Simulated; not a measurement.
# Straining ZnSnN2 (Pna2_1): density functionals against G0W0, part 5 of 5

Does the cheap functional get the change of gap under strain right for ZnSnN2 (Pna2_1)?

A semilocal functional, HSE06 and G0W0, plane waves, PAW. Known limits of the many-body steps: not at the basis limit; screening runs away on this mesh; d shell near the gap, gap tends to lie low; no spin-orbit coupling; coarse k mesh.

So far. Step 19 (Biaxial in xy -2.0 %: HSE06): The gap stands +1.18 eV against PBE. Step 21 (Uniaxial along x -1.5 %: PBE): The gap is direct, at Γ. The pressure of 6 GPa says that this functional would expand the cell; it is kept.

### Step 22. Uniaxial along x -1.5 %: G0W0

This step: G0W0 on PBE, plane waves, PAW; PAW set soft_1.

Contents of input.yaml:

```yaml
crystal:
  lattice:
    - [5.7664590035, 0.0, 0.0]
    - [0.0, 6.7374542, 0.0]
    - [0.0, 0.0, 5.48058331]
  atoms:
    - { symbol: Zn, position: [0.5826098662, 0.8746390824, 0.99980706] }
    - { symbol: Zn, position: [0.4173901338, 0.1253609176, 0.49980706] }
    - { symbol: Zn, position: [0.9173901338, 0.3746390824, 0.49980706] }
    - { symbol: Zn, position: [0.0826098662, 0.6253609176, 0.99980706] }
    - { symbol: Sn, position: [0.5883122222, 0.3756279075, 0.999910856] }
    - { symbol: Sn, position: [0.4116877778, 0.6243720925, 0.499910856] }
    - { symbol: Sn, position: [0.9116877778, 0.8756279075, 0.499910856] }
    - { symbol: Sn, position: [0.0883122222, 0.1243720925, 0.999910856] }
    - { symbol: "N", position: [0.5819389299, 0.3730493419, 0.3785190308] }
    - { symbol: "N", position: [0.4180610701, 0.6269506581, 0.8785190308] }
    - { symbol: "N", position: [0.9180610701, 0.8730493419, 0.8785190308] }
    - { symbol: "N", position: [0.0819389299, 0.1269506581, 0.3785190308] }
    - { symbol: "N", position: [0.5764396821, 0.8767996532, 0.3717640633] }
    - { symbol: "N", position: [0.4235603179, 0.1232003468, 0.8717640633] }
    - { symbol: "N", position: [0.9235603179, 0.3767996532, 0.8717640633] }
    - { symbol: "N", position: [0.0764396821, 0.6232003468, 0.3717640633] }
kpoints:
  mp_grid: { grid: [2, 2, 2] }
hamiltonian:
  xc: pbe
  pseudopotentials: { kind: paw, paw: { folder: soft_1 } }
scf:
  occupations: { method: fixed }
gw:
  n_empty_bands: 813
  ecut_chi: 140
  qp_bands: [v4, c4]
  qp_kpoints: band_edges
  screening: { model: contour_deformation }
```

Launch:

```
dft run input.yaml --threads 2 --pin off --max-ram 92160MiB --backend cuda --events-out ev --progress --plain --runs-dir out --devices 1 --max-vram 13GiB
```

Numbers of over 12 decimals in the logs are rounded to 6 here.

The program printed:

```text
GPUs: using 1 of 1 available (devices: 1).
[...]
GPU FFT provider: cuFFT
GPU libraries: cuBLAS 13.8.2, cuFFT 12.4.0, cuSOLVER 12.3.4
Crystal: 16 atoms, lattice volume = 212.928 Å³
Basis set: ecut = 420 eV, 4175 PW (Γ)
Bands: 88, of which v1, the nominal top of the filled ones, is band 72 counted from 1 (71 counted from 0)
Symmetry: 4 space group operations
[...]
k-points: 8
[...]
0    76     14.2438    -9.6612    -4.5711   -14.3711  0.7527    14.3833    14.3825  root
[...]
7    73     13.7228   -11.0690    -4.5835   -15.9775  0.7335    14.0509    14.0478  root
     7    74     13.7228   -11.0690    -4.5835   -15.9775  0.7335    14.0509    14.0478  root
     7    75     13.7323   -11.2671    -4.6441   -16.2617  0.7329    14.0867    14.0827  root
     7    76     13.7323   -11.2671    -4.6441   -16.2617  0.7329    14.0867    14.0827  root
[key lines of the parts left out:]
SCF converged after 11 iterations
Free energy (F): -40443.896551 eV
Fermi energy:    10.087045 eV
```

It took 41 s on 1 × NVIDIA H100 80GB HBM3 (shared by 6 runs) with 2 threads of AMD EPYC 7R13 (Zen 3), shared host; peak memory 2.6 GiB.

Numbers from this step:

```
bands summed                                 : 885
RPA ε∞ on this mesh (eigenvalues)            : 422.0, 806.9, 1175
plane waves in the screening matrix          : 809
G0W0 gap on the mesh                         : 0.7246 eV
k of the valence top                         : 0, 0, 0
k of the conduction bottom                   : 0, 0, 0
starting gap on the mesh                     : 0.1970 eV
least direct G0W0 gap on the computed points : 0.7246 eV
```

The gap on the mesh goes from 0.20 eV to 0.72 eV, a correction of +0.53 eV. Between the two edge states, bare exchange in place of the xc potential would open the gap by 7.93 eV, and correlation takes back 7.40 eV.

### Step 23. Uniaxial along x -1.5 %: HSE06

This step: DFT, HSE06, plane waves, PAW; PAW set soft_1.

Edit input.yaml of step 22 so:

```diff
@@ -24,4 +24,15 @@
   mp_grid: { grid: [2, 2, 2] }
+  band_path:
+    path:
+      - [0.0, 0.0, 0.0]
+      - [0.5, 0.0, 0.0]
+      - [0.5, 0.5, 0.0]
+      - [0.0, 0.5, 0.0]
+      - [0.0, 0.0, 0.5]
+      - [0.5, 0.0, 0.5]
+      - [0.5, 0.5, 0.5]
+      - [0.0, 0.5, 0.5]
+    npoints: 1
 hamiltonian:
-  xc: pbe
+  xc: hse06
   pseudopotentials: { kind: paw, paw: { folder: soft_1 } }
@@ -29,7 +40,4 @@
   occupations: { method: fixed }
-gw:
-  n_empty_bands: 813
-  ecut_chi: 140
-  qp_bands: [v4, c4]
-  qp_kpoints: band_edges
-  screening: { model: contour_deformation }
+  n_extra_bands: 9
+output:
+  eigenvalues: true
```

The program printed:

```text
[...]
GPUs: using 1 of 1 available (devices: 1).
[...]
GPU FFT provider: cuFFT
GPU libraries: cuBLAS 13.8.2, cuFFT 12.4.0, cuSOLVER 12.3.4
Crystal: 16 atoms, lattice volume = 212.928 Å³
Basis set: ecut = 420 eV, 4175 PW (Γ)
Bands: 81, of which v1, the nominal top of the filled ones, is band 72 counted from 1 (71 counted from 0)
Symmetry: 4 space group operations
[...]
k-points: 8
[...]
Fermi energy:    9.239708 eV
[...]
--- Band table (eV; the first three rows and the last of 8) ---
  k-point 0: bands = [... 68 lower, 8.3626, 9.1467, 9.2217, 9.2397, 10.6069, 13.4547, 14.2677, 14.6629, ... 5 higher]
  k-point 1: bands = [... 68 lower, 8.6976, 8.6976, 8.7485, 8.7485, 13.1094, 13.1094, 13.8222, 13.8222, ... 5 higher]
  k-point 2: bands = [... 68 lower, 8.6011, 8.6011, 8.7668, 8.7668, 12.7615, 12.7615, 14.9606, 14.9606, ... 5 higher]
  k-point 7: bands = [... 68 lower, 7.6705, 7.6705, 7.8840, 7.8840, 14.2085, 14.2085, 14.2505, 14.2505, ... 5 higher]
[key lines of the parts left out:]
Free energy (F): -40459.711457 eV
```

Run time: 54 s. Hardware: 1 × NVIDIA H100 80GB HBM3 (shared by 6 runs) with 2 threads; peak memory 1.4 GiB.

Numbers from this step:

```
gap                  : 1.367 eV
valence top at       : Γ
conduction bottom at : Γ
least direct gap     : 1.367 eV
```

The gap stands +1.16 eV against PBE.

### Step 24. Gaps under strain

Gaps in eV; G0W0 is the start's gap plus the shift on one mesh and one count of bands for all cells.

| strain | PBE | G0W0@PBE | HSE06 | change, PBE | change, G0W0@PBE | change, HSE06 |
| --- | --- | --- | --- | --- | --- | --- |
| unstrained | 0.18 | 0.68 | 1.32 | - | - | - |
| hydrostatic +0.5 % | 0.14 | 0.63 | 1.27 | −0.038 | −0.053 | −0.052 |
| hydrostatic -0.5 % | 0.22 | 0.73 | 1.37 | +0.037 | +0.050 | +0.051 |
| uniaxial along z +3.0 % | 0.03 | - | - | −0.154 | - | - |
| biaxial in xy -2.0 % | 0.22 | 0.75 | 1.39 | +0.039 | +0.067 | +0.074 |
| uniaxial along x -1.5 % | 0.21 | 0.72 | 1.37 | +0.026 | +0.044 | +0.047 |

### Step 25. Outcome

| Quantity | Value |
| --- | --- |
| unstrained | PBE 0.18, G0W0@PBE 0.68, HSE06 1.32 eV |
| hydrostatic +0.5 % | PBE 0.14, G0W0@PBE 0.63, HSE06 1.27 eV |
| hydrostatic -0.5 % | PBE 0.22, G0W0@PBE 0.73, HSE06 1.37 eV |
| biaxial in xy -2.0 % | PBE 0.22, G0W0@PBE 0.75, HSE06 1.39 eV |
| uniaxial along x -1.5 % | PBE 0.21, G0W0@PBE 0.72, HSE06 1.37 eV |

Hydrostatic +0.5 %: the G0W0@PBE gap changes by −0.05 eV. Hydrostatic -0.5 %: the G0W0@PBE gap changes by +0.05 eV. Biaxial in xy -2.0 %: the G0W0@PBE gap changes by +0.07 eV. Uniaxial along x -1.5 %: the G0W0@PBE gap changes by +0.04 eV. The slope for hydrostatic strain is −0.102 eV for each per cent, between hydrostatic -0.5 % and hydrostatic +0.5 %. The slope for biaxial xy strain is −0.033 eV for each per cent, between biaxial in xy -2.0 % and unstrained. PBE misses the unstrained G0W0@PBE gap by −0.50 eV but its changes by 0.028 eV at most. HSE06 misses the unstrained G0W0@PBE gap by +0.64 eV but its changes by 0.007 eV at most. Levels are read on the mesh, at the zone's corners and at the band edges found on the unstrained path, so a valley that moves off them is missed. The count of screening plane waves jumps between cells, which leaves noise of a few hundredths of an eV in G0W0. The 2×2×2 mesh is coarse for this cell (its supercell is 11 Å along the shortest edge). The RPA ε∞ on it, from the PBE start, is 702.61, 1002.90 and 1671.83; such meshes misread the long-range screening, most where the gap is narrow. On this mesh the RPA ε∞ passes 90, more than nearly any semiconductor shows; a coarse mesh does this where one point with a narrow direct gap carries much weight. The screening is then too strong, and the G0W0 gap should not be taken as the material's. A d shell, filled or nearly so, lies near the gap. One-shot GW converges very slowly in bands there, not always from below, and on a semilocal start the gap tends to come out low; starts rich in exact exchange can overshoot instead. The many-body steps are scalar-relativistic: spin-orbit coupling is not in them.

[Paths, hosts, dates, memory and timing lines, banners, echoed tables and standing remarks are left out of the program output.]

[Logs are printed without paths, hosts, clocks, repeated set-up lines and the standing remarks that a program may print on its own settings, such as how far it seeks lower states.]

[Runs of the session that timed out or met a known fault of the program may be left out.]

[Cells called generated may have been cut or substituted from an entry of the Crystallography Open Database or the Materials Project.]

[Hosts, paths, dates, database ids (printed as entryN), source tags and the programs' standing remarks are cut or masked in the printed files.]
